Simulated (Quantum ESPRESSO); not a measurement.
# SrO: electronic free energy of the static lattice less the lowest against volume, fitted and tested on a withheld row

The database entry behind the starting cell differs from later determinations by our own check (about 0.5 % short), so it need not match the best structure at ambient conditions.

System: SrO, 1 Sr and 1 O in the cell, space group Fm-3m. From the study “SrO (Fm-3m): phonon deformation potentials, worked out”.

Method: DFT PBE, scalar-relativistic, plane waves, PseudoDojo norm-conserving pseudopotentials (Quantum ESPRESSO 7.5). Settings shared by all rows: cutoff 92 Ry, 8×8×8 k-mesh, fixed occupations, SCF threshold 1.00e-12 Ry.

Each row is one run; the cell is scaled evenly and the fractional positions agree within 0.0002.

Computed values, one withheld (times on 4 MPI ranks of Arm Neoverse V1, shared host):

```
volume (Å³/atom)  electronic free energy of the static lattice less the lowest (meV/atom)   time
          16.438                                                                    18.69  8.8 s
          16.962                                                                        ?    8 s
          17.487                                                                     0.00  8.3 s
          18.011                                                                     3.93  9.2 s
          18.536                                                                    14.94   11 s
```

**Question.** Fit the rows given and predict the electronic free energy of the static lattice less the lowest at volume = 16.962 Å³/atom.

**Law.** Energy against volume follows the Birch–Murnaghan form, which is a polynomial in the Eulerian strain: second order (which fixes B′ at 4), a parabola in t = (V/17.487)^(−2/3) − 1. In symbols, E = c0 + c1 t + c2 t², with electronic free energy of the static lattice less the lowest in meV/atom.

**Fit.** Least squares on 4 rows gives c0 = 0.028102, c1 = 4.7621 and c2 = 10411.8.

```
volume (Å³/atom)          t  computed     fit  computed − fit
          16.438   0.042104     18.69  18.686           0.004
          17.487          0      0.00   0.028          -0.028
          18.011  -0.019491      3.93   3.891           0.039
          18.536  -0.038093     14.94  14.955          -0.015
```

The slope vanishes at t = -2.29e-4, so the minimum lies at V = 17.487 × (1 + t)^(−3/2) = 17.49 Å³/atom. There B = V d²E/dV² = (4/9)(1 + t)² (d²E/dt²) / V = 84.7 GPa.

**Prediction.** At volume = 16.962 Å³/atom, t = 0.020529, so the law predicts 4.514 meV/atom. The computed value is 4.42 meV/atom, 0.094 below the prediction. The row lies between fitted rows, so this is an interpolation.

[Host names and launcher messages were left out of these logs when they were recorded.]

[Logs are printed without paths, hosts, clocks, repeated set-up lines and the standing remarks that a program may print on its own settings, such as how far it seeks lower states.]

[Hosts, paths, dates, database ids (printed as entryN), source tags and the programs' standing remarks are cut or masked in the printed files.]
